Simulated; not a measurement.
# Settings and their price: glassy 77ZrO2-23SiO2 (mol %) (90 atoms)

Density of this cell: 4.60 g/cm³. The cell holds 90 atoms: 23 Zr, 7 Si and 60 O. Its edges and angles: a = 10.551 Å, b = 10.551 Å, c = 10.551 Å, α = 90.0°, β = 90.0°, γ = 90.0°. 90 atoms (23 Zr, 7 Si, 60 O) placed at random at 4.39 g/cm³, melted at 4000 K for 10 ps at fixed volume with the Morse and Coulomb pair potential with partial charges (Pedone, Malavasi, Menziani, Cormack and Segre, J. Phys. Chem. B 110, 11780 (2006)). Quenched from 1800 K to 300 K at 50 K/ps and fixed volume, held 10 ps at zero pressure, then minimised at fixed cell.

Geometry: as built.

Reference run: Kohn-Sham DFT, PBE, PAW (set soft_2), plane waves, cutoff 420 eV, Γ point, fixed occupations.

```
r.m.s. force component                           : 0.759 eV/Å
pressure                                         : 1.975 GPa
gap (highest filled to lowest empty level) : 3.197 eV
SCF cycles                                       : 10
time                                             : 15 s on 4 threads of Intel Xeon Platinum 8488C (Sapphire Rapids), shared host
```

**Question.** The same geometry is run again with each of these changes. How far do the results move, and how long does each run take?
- functional HSE06
- functional r2SCAN (500 eV)
- functional LDA
- functional PBE0
- functional PBEsol
- functional B3LYP

Differences are against the plane-wave reference (Kohn-Sham DFT, PBE, PAW (set soft_2), plane waves), whose r.m.s. force component is 0.759 eV/Å. Times are for 4 threads of Intel Xeon Platinum 8488C (Sapphire Rapids), shared host. The reference's time includes grids, which some other runs skip.

| run | Δ force, r.m.s. (meV/Å) | share of r.m.s. force (%) | Δ pressure (GPa) | Δ gap (eV) | cycles | time | host memory (GiB) |
| --- | --- | --- | --- | --- | --- | --- | --- |
| reference | - | - | - | - | 10 | 15 s | 1.7 |
| functional HSE06 | 137 | 18.0 | -5.36 | 1.51 | 20 | 3.5 min | 4.3 |
| functional r2SCAN (500 eV) | 109 | 14.3 | -3.74 | 0.423 | 10 | 30 s | 3.5 |
| functional LDA | 132 | 17.5 | -9.45 | -0.0617 | 11 | 12 s | 1.6 |
| functional PBE0 | 138 | 18.1 | -5.37 | 2.29 | 21 | 4 min | 4.3 |
| functional PBEsol | 68.1 | 8.97 | -4.97 | -0.0274 | 11 | 14 s | 1.7 |
| functional B3LYP | 139 | 18.3 | -1.02 | 1.83 | 24 | 4 min | 4.3 |

Among the changes of functional, dispersion, potentials or spin set against this reference, functional B3LYP moves the forces most, by 139 meV/Å r.m.s. (18 %). The gap changes by +1.51 eV with HSE06. 

[Logs are printed without paths, hosts, clocks, repeated set-up lines and the standing remarks that a program may print on its own settings, such as how far it seeks lower states.]

[Hosts, paths, dates, database ids (printed as entryN), source tags and the programs' standing remarks are cut or masked in the printed files.]
